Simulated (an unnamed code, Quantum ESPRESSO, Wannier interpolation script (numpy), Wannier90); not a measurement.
# Berry curvature and Hall response of MnPd, part 2 of 3

How large a transverse current does the Berry curvature of MnPd drive, and how does it follow the filling?

unnamed code; PBE, plane waves, spinors with spin–orbit coupling; Wannier interpolation.

So far. Step 2 (Self-consistent run): The run ends ferromagnetic, in the typed pattern.

## (4) Sums over the zone

Level of this step: Wannier interpolation of PBE plane-wave DFT on spinors with spin-orbit coupling, norm-conserving fully relativistic potentials; rigid bands, intrinsic parts; majority spin along the axis (Wannier interpolation script (numpy)).

The Berry curvature peaks sharply where spin–orbit coupling splits states near the Fermi energy, so the sum is repeated on finer meshes, and a temperature smooths the occupation step.

A script picks the subspace from the projections, lowers the spread by a short descent, and takes spin and orbital operators from the orthonormalised projections. Pairs of states closer than 0.02 eV are damped in the spin and orbital sums (the key broadening serves the optics alone). Meshes are rounded to multiples of the Wannier mesh, and the results are averaged over the point group, which imposes its zeros and equalities. The tops of the windows are set anew from the energies on the Wannier mesh. Vectors are given as (σ_yz, σ_zx, σ_xy). The axis is that of the majority spin, which the programs print as a positive magnetization (up less down electrons); the magnetic moment of electrons points against their spin, so papers that count along it give the other sign.

Input file berry.in:

```
seed = w
model = projections
fermi_energy = 17.46899
temperature = 100
threads = 2
electrons = 17
moments = 0.000 0.000 3.740  -0.000 -0.000 0.417
meshes = 20 20 20  40 40 40  60 60 60
reduce_mesh = true
outer_window = 9.13 57.96
frozen_window = 9.13 20.47
subspace_iterations = 15
spread_steps = 150
start = atomic
broadening = 0.1
plane = -0.0 -0.5 -0.5  0 1 0  0 0 1
plane_points = 61
node_window = 0.2
node_mesh = 14
tight_binding_limit = true
bands_file = bands.tsv
path = 0 0 0  0 0.5 0  0.5 0.5 0  0 0 0  0.5 0.5 0.5  0 0.5 0
check_window = 1.5
```

Launch:

```console
python berry.py berry.in
```

Log:

```text
Wannier interpolation of Berry-phase quantities

 bands 86, functions 36, k-points 125 (5 5 5), neighbours 6
 states in the outer window: 63 to 69; frozen: 20 to 24
 subspace: Omega_I = 25.1412 A^2 after 15 iterations; least singular value of the projections 5.07e-02; spread descent 47 steps; share on the trial orbitals 0.9896
 total spread 40.9879 A^2
   n      centre (A)                     spread (A^2)
   1    0.0000    0.0000    0.0000     1.4588
   2    0.0000    0.0000    0.0000     1.4142
   3    0.0000    0.0000    0.0000     1.7460
   4    0.0000    0.0000    0.0000     1.8281
   5    0.0000    0.0000    0.0000     1.7461
   6    0.0000    0.0000    0.0000     1.8284
[...]
sums are averaged over 16 operations of the point group (8 with time reversal)
 Fermi level of the model for 17 electrons at 100 K: 17.3640 eV (-105 meV from the typed one)

 bands on the path within 1.5 eV of the Fermi level: miss against the run's own, r.m.s. 17.4 meV, largest 75 meV (781 levels)
 model ready after 22 s

 anomalous Hall conductivity at the Fermi level (S/cm)
   mesh            T = 0: yz          zx          xy    |  T: yz          zx          xy       seconds   points summed
   20   20   20          0.0         0.0        27.4  |         0.0         0.0       -41.3      12.0      8000
   40   40   40          0.0         0.0      -189.0  |         0.0         0.0      -314.1      14.2      9375
   60   60   60          0.0         0.0        81.6  |         0.0         0.0        50.2      36.5     24500
 mesh 20 20 20: spin Hall z:xy x:yz y:zx     170.1     800.3     973.9; orbital     355.9     449.3     361.2; Nernst   0.000   0.000   0.439
 mesh 40 40 40: spin Hall z:xy x:yz y:zx     105.2     512.1     634.0; orbital     322.9     443.1     409.0; Nernst   0.000   0.000   2.819
 mesh 60 60 60: spin Hall z:xy x:yz y:zx      57.6     794.6     839.7; orbital     216.4     406.3     472.1; Nernst   0.000   0.000   0.051
 without the off-diagonal position elements, mesh 40 40 40, at T:         0.0         0.0      -310.6
 largest part removed by the averaging on the shifted mesh 20 20 20 (noise of model and mesh): ahc 16, shc 253, ohc 258

 at the Fermi level, T = 100 K: states below 16.996, density of states 1.310 /eV a cell
 anomalous Nernst conductivity yz zx xy (A/(m K)):     0.000     0.000     0.051
 plasma energies xx yy zz (eV):    6.990    6.990    6.933
 spin moment of the model (muB):    0.000    0.000    4.465
 orbital moment about the atoms (muB):   0.0000   0.0000   0.0416
 spin Hall conductivity ((hbar/e) S/cm); rows current, columns field
   x         0.0        0.0        0.0
             0.0        0.0      794.6
             0.0     -839.7        0.0
   y         0.0        0.0     -794.6
             0.0        0.0        0.0
           839.7        0.0        0.0
   z         0.0       57.6        0.0
           -57.6        0.0        0.0
             0.0        0.0        0.0
 orbital (atom-centred) Hall conductivity ((hbar/e) S/cm); rows current, columns field
   x         0.0        0.0        0.0
             0.0        0.0      406.3
             0.0     -472.1        0.0
   y         0.0        0.0     -406.3
             0.0        0.0        0.0
           472.1        0.0        0.0
   z         0.0      216.4        0.0
          -216.4        0.0        0.0
             0.0        0.0        0.0
[...]
curvature map on 61 x 61 points: largest |Omega| x y z (A^2)        0.0      209.3      167.3

 touching points of neighbouring bands within 0.2 eV: 37 found (16 s; the search isn't exhaustive)
    k (fractional)              lower band  E-EF (eV)  Chern number
   0.4371  -0.0620   0.0000       18       0.169 line or unresolved
  -0.0620   0.4371   0.0000       18       0.169 line or unresolved
  -0.0941   0.4576  -0.3661       17       0.097 line or unresolved
   0.4576  -0.0941  -0.3661       17       0.097 line or unresolved
   0.0000  -0.4910   0.4267       16      -0.183       -1
  -0.4910   0.0000   0.4267       16      -0.183       -1
  -0.5000   0.0517   0.1856       18      -0.176 line or unresolved
   0.0517  -0.5000   0.1856       18      -0.176 line or unresolved
  -0.2096   0.0255   0.5000       18      -0.195 line or unresolved
   0.0255  -0.2096   0.5000       18      -0.195 line or unresolved
   0.1464   0.0961   0.5000       18      -0.142 line or unresolved
   0.0961   0.1464   0.5000       18      -0.142 line or unresolved
   0.0909   0.4478   0.0000       18       0.085 line or unresolved
   0.4478   0.0909   0.0000       18       0.085 line or unresolved
  -0.4087  -0.4905   0.0000       18       0.045 line or unresolved
  -0.4905  -0.4087   0.0000       18       0.045 line or unresolved
   0.0517   0.5000  -0.1856       18      -0.176 line or unresolved
   0.5000   0.0517  -0.1856       18      -0.176 line or unresolved
  -0.0517   0.5000   0.1856       18      -0.176 line or unresolved
   0.5000  -0.0517   0.1856       18      -0.176 line or unresolved
   0.0558   0.4351   0.0000       18       0.186 line or unresolved
   0.4351   0.0558   0.0000       18       0.186 line or unresolved
   0.0941   0.4576   0.3661       17       0.097 line or unresolved
   0.4576   0.0941   0.3661       17       0.097 line or unresolved
  -0.0634   0.1776  -0.5000       18      -0.164 line or unresolved
   0.1776  -0.0634  -0.5000       18      -0.164 line or unresolved
  -0.4998   0.5000   0.0245       17       0.128 line or unresolved
  -0.1368   0.1060  -0.5000       18      -0.138 line or unresolved
   0.1060  -0.1368  -0.5000       18      -0.138 line or unresolved
   0.2103   0.0245  -0.5000       18      -0.196 line or unresolved
   0.0245   0.2103  -0.5000       18      -0.196 line or unresolved
   0.4576  -0.0941   0.3661       17       0.097 line or unresolved
  -0.0941   0.4576   0.3661       17       0.097 line or unresolved
  -0.5000   0.5000  -0.1350       17       0.101       -1
   0.5000  -0.0517  -0.1856       18      -0.176 line or unresolved
  -0.0517   0.5000  -0.1856       18      -0.176 line or unresolved
   0.5000   0.5000   0.1350       17       0.101       +1

 done after 117 s
```

Wall time 2 min (2 threads of Arm Neoverse V1, shared host); peak memory 0.58 GiB.

Counting electrons on the dense mesh moves the Fermi energy by -105 meV from the typed one; the mesh and smearing of the self-consistent run and the miss of the model all enter. All sums of the script use the moved value.

The model follows the run's bands within 1.5 eV of the Fermi energy to 17 meV r.m.s. and 75 meV at worst, inside the 50 and 400 meV that were set as limits.

Wannier model against the run's bands. Electronic bands along the path, in eV, zero at the Fermi level of the self-consistent run; # counts the bands kept:

| point | #14 | #15 | #16 | #17 | #18 | #19 | #20 | #21 |
| --- | --- | --- | --- | --- | --- | --- | --- | --- |
| Γ | -2.00 | -1.11 | -1.04 | -0.97 | 1.20 | 1.20 | 2.26 | 2.29 |
| 0.53 of the way | -1.97 | -1.96 | -1.78 | -1.46 | 0.64 | 1.14 | 1.41 | 1.41 |
| X | -2.38 | -2.20 | -2.14 | -0.97 | -0.51 | -0.11 | 0.11 | 0.91 |
| 0.47 of the way | -1.60 | -1.41 | -1.31 | -0.59 | -0.33 | -0.29 | 0.84 | 1.18 |
| M | -0.81 | -0.72 | -0.26 | -0.10 | 0.02 | 0.19 | 0.37 | 1.53 |
| 0.47 of the way | -2.22 | -2.09 | -1.94 | -0.89 | 0.72 | 1.04 | 1.12 | 1.43 |
| Γ | -2.00 | -1.11 | -1.04 | -0.97 | 1.20 | 1.20 | 2.26 | 2.29 |
| 0.47 of the way | -2.03 | -1.63 | -1.61 | -1.36 | 1.04 | 1.05 | 1.58 | 1.68 |
| R | -1.37 | -1.37 | -0.92 | -0.87 | -0.82 | 2.53 | 2.53 | 6.70 |
| 0.47 of the way | -1.78 | -1.66 | -0.88 | -0.52 | 0.63 | 1.47 | 1.56 | 1.62 |
| X | -2.38 | -2.20 | -2.14 | -0.97 | -0.51 | -0.11 | 0.11 | 0.91 |

The same for DFT:

```csv
point,#14,#15,#16,#17,#18,#19,#20,#21
Γ,-2.00,-1.11,-1.04,-0.97,1.20,1.20,2.26,2.29
X,-2.38,-2.20,-2.14,-1.00,-0.53,-0.13,0.11,0.91
M,-0.82,-0.72,-0.31,-0.16,0.00,0.12,0.29,1.53
Γ,-2.00,-1.11,-1.04,-0.97,1.20,1.20,2.26,2.29
R,-1.36,-1.35,-0.93,-0.89,-0.83,2.56,2.56,6.62
X,-2.38,-2.20,-2.14,-1.00,-0.53,-0.13,0.11,0.91
```

On the meshes from coarse to fine the Hall conductivity along the spin axis at 100 K reads -41, -314 and 50 S/cm. The last step changes it by about 725 %, so the sum is not converged.

On the meshes from coarse to fine the spin Hall component z:xy at 100 K reads 170, 105 and 58 (hbar/e) S/cm. The last step changes it by about 83 %, so the sum is not converged.

T = 100 K, mesh [60, 60, 60]. Table of anomalous Hall conductivity, xy by shift of the Fermi energy, zero at the neutral filling:

| shift of the Fermi energy (eV) | anomalous Hall conductivity, xy (S/cm) |
| --- | --- |
| -1.50 | -348 |
| -1.35 | -427 |
| -1.20 | -494 |
| -1.05 | -498 |
| -0.95 | -297 |
| -0.80 | -192 |
| -0.65 | -383 |
| -0.50 | -530 |
| -0.35 | -866 |
| -0.20 | -130 |
| -0.05 | -45.9 |
| 0.00 | 50.2 |
| 0.05 | -16.4 |
| 0.20 | -52.4 |
| 0.35 | -121 |
| 0.50 | -683 |
| 0.65 | -184 |
| 0.80 | -64.2 |
| 0.95 | -660 |
| 1.05 | -84.9 |
| 1.20 | 74.3 |
| 1.35 | -433 |
| 1.50 | -412 |

T = 100 K, mesh [60, 60, 60]. Table of spin Hall conductivity, z:xy by shift of the Fermi energy, zero at the neutral filling:

shift of the Fermi energy (eV), spin Hall conductivity, z:xy ((hbar/e) S/cm) and a bar from the least value:
```
    -1.50        432 ######################
    -1.40        519 #########################
    -1.35        578 ###########################
    -1.25        642 ##############################
    -1.20        608 ############################
    -1.10        653 ##############################
    -1.00        525 ##########################
    -0.95        486 ########################
    -0.85        452 #######################
    -0.75        238 ################
    -0.70        150 #############
    -0.60        -14 #######
    -0.55        -50 ######
    -0.45        -46 ######
    -0.35        -95 ####
    -0.30        -76 #####
    -0.20         84 ##########
    -0.10         54 #########
    -0.05         68 ##########
     0.00         58 ##########
     0.05         69 ##########
     0.10        162 #############
     0.20         84 ##########
     0.30        115 ############
     0.35         98 ###########
     0.45         82 ##########
     0.55         47 #########
     0.60         66 ##########
     0.70         74 ##########
     0.75         37 #########
     0.85         29 #########
     0.95        -98 ####
     1.00       -221 
     1.10       -200 #
     1.20         22 ########
     1.25        110 ###########
     1.35       -137 ###
     1.40       -144 ###
     1.50       -104 ####
```

Sign(Ω) log10(1 + |Ω|/Å²), Ω along z of the filled states over k along [0.0, 1.0, 0.0] and k along [0.0, 0.0, 1.0].

Ten even steps from '_' (-1.60) to '@' (0.43), each cell a mean:
```
__::##@@%%########**####################**########%%@@##::__
==%%%%%%%%%%##############********##############%%%%%%%%%%==
@@@@%%%%%%%%####################################%%%%%%%%@@@@
@@@@%%%%%%%%####################################%%%%%%%%@@@@
@@@@%%%%%%%%####################################%%%%%%%%@@@@
%%@@%%%%%%########################################%%%%%%@@%%
##@@%%%%%%########################################%%%%%%@@##
##%%%%%%%%########################################%%%%%%%%##
####%%%%############################################%%%%####
**########################################################**
############################################################
############################################################
**########################################################**
####%%%%############################################%%%%####
##%%%%%%%%########################################%%%%%%%%##
##@@%%%%%%########################################%%%%%%@@##
%%@@%%%%%%########################################%%%%%%@@%%
@@@@%%%%%%%%####################################%%%%%%%%@@@@
@@@@%%%%%%%%####################################%%%%%%%%@@@@
@@@@%%%%%%%%####################################%%%%%%%%@@@@
==%%%%%%%%%%##############********##############%%%%%%%%%%==
__::##@@%%########**####################**########%%@@##::__
```
Columns: k along [0.0, 1.0, 0.0] from -0.5 to 0.5; rows upwards: k along [0.0, 0.0, 1.0] from -0.5 to 0.5.

Touching points found near the Fermi energy:

```csv
k1,k2,k3,lower band of the model,E - EF (eV),Chern number (0: line or unresolved)
0.4371,-0.062,0,18,0.169,0
-0.062,0.4371,0,18,0.169,0
-0.0941,0.4576,-0.3661,17,0.097,0
0.4576,-0.0941,-0.3661,17,0.097,0
0,-0.491,0.4267,16,-0.183,-1
-0.491,0,0.4267,16,-0.183,-1
-0.5,0.0517,0.1856,18,-0.176,0
0.0517,-0.5,0.1856,18,-0.176,0
-0.2096,0.0255,0.5,18,-0.195,0
0.0255,-0.2096,0.5,18,-0.195,0
0.1464,0.0961,0.5,18,-0.142,0
0.0961,0.1464,0.5,18,-0.142,0
0.0909,0.4478,0,18,0.085,0
0.4478,0.0909,0,18,0.085,0
-0.4087,-0.4905,0,18,0.045,0
-0.4905,-0.4087,0,18,0.045,0
0.0517,0.5,-0.1856,18,-0.176,0
0.5,0.0517,-0.1856,18,-0.176,0
-0.0517,0.5,0.1856,18,-0.176,0
0.5,-0.0517,0.1856,18,-0.176,0
0.0558,0.4351,0,18,0.186,0
0.4351,0.0558,0,18,0.186,0
0.0941,0.4576,0.3661,17,0.097,0
0.4576,0.0941,0.3661,17,0.097,0
-0.0634,0.1776,-0.5,18,-0.164,0
0.1776,-0.0634,-0.5,18,-0.164,0
-0.4998,0.5,0.0245,17,0.128,0
-0.1368,0.106,-0.5,18,-0.138,0
0.106,-0.1368,-0.5,18,-0.138,0
0.2103,0.0245,-0.5,18,-0.196,0
0.0245,0.2103,-0.5,18,-0.196,0
0.4576,-0.0941,0.3661,17,0.097,0
-0.0941,0.4576,0.3661,17,0.097,0
-0.5,0.5,-0.135,17,0.101,-1
0.5,-0.0517,-0.1856,18,-0.176,0
-0.0517,0.5,-0.1856,18,-0.176,0
0.5,0.5,0.135,17,0.101,1
```

## (5) A second gauge

The Hall conductivity doesn't hang on the choice of functions if both span the same states, so a second set is a check.

Input file berry.in:

```
seed = w
model = tb_file
fermi_energy = 17.46899
temperature = 100
threads = 2
electrons = 17
moments = 0.000 0.000 3.740  -0.000 -0.000 0.417
meshes = 20 20 20  40 40 40
all_quantities = false
reduce_mesh = true
bands_file = bands.tsv
path = 0 0 0  0 0.5 0  0.5 0.5 0  0 0 0  0.5 0.5 0.5  0 0.5 0
check_window = 1.5
```

Launch:

```console
python berry.py berry.in
```

Log:

```text
Wannier interpolation of Berry-phase quantities

 model read from w_tb: 36 functions, 307 lattice vectors, mesh 5 5 5
 total spread 30.7727 A^2
   n      centre (A)                     spread (A^2)
   1   -0.6438    0.0000    0.0000     0.9384
   2   -0.6895    0.0000    0.0000     0.9692
   3    0.0000    0.0000    0.6439     0.9384
   4    0.0000    0.0000    0.6895     0.9692
   5    0.6438    0.0000    0.0000     0.9384
   6    0.6895    0.0000    0.0000     0.9692
[...]
sums are averaged over 16 operations of the point group (8 with time reversal)
 Fermi level of the model for 17 electrons at 100 K: 17.3442 eV (-125 meV from the typed one)

 bands on the path within 1.5 eV of the Fermi level: miss against the run's own, r.m.s. 17.2 meV, largest 79 meV (785 levels)
 model ready after 3 s

 anomalous Hall conductivity at the Fermi level (S/cm)
   mesh            T = 0: yz          zx          xy    |  T: yz          zx          xy       seconds   points summed
   20   20   20          0.0         0.0       -56.2  |         0.0         0.0       -33.5       4.6      8000
   40   40   40          0.0         0.0        18.9  |         0.0         0.0      -643.0       5.4      9375
 largest part removed by the averaging on the shifted mesh 20 20 20 (noise of model and mesh): ahc 51

 at the Fermi level, T = 100 K: states below 17.002, density of states 1.604 /eV a cell
 anomalous Nernst conductivity yz zx xy (A/(m K)):     0.000     0.000    -4.858

[...]
done after 13 s
```

The job ended after 14 s (2 threads; peak memory 0.42 GiB).

This step gave:

```yaml
miss_along_the_path_near_the_fermi_energy_r_m_s: 0.01716 eV
total_spread: 30.77 Å²
```

On the same mesh the Hall value goes from -314 to -643 S/cm, a change of 105 %, on a mesh that isn't converged, so noise and choice aren't told apart. The Nernst value goes from 2.8 to -4.9 A/(m K).

(Continued in part 3 of 3.)

[Logs and program files are shortened in this print: banners, set-up blocks, solver, clock and traceback lines can be left out without a mark of their own.]

[Logs are printed without paths, hosts, clocks, repeated set-up lines and the standing remarks that a program may print on its own settings, such as how far it seeks lower states.]

[Hosts, paths, dates, database ids (printed as entryN), source tags and the programs' standing remarks are cut or masked in the printed files.]

[Where a cell is said to come from a database of computed structures, the database is the Materials Project.]

[Lattice constants of own cells that a recipe calls measured were typed without a cited source.]

[This study's Quantum ESPRESSO runs used version 7.5.]
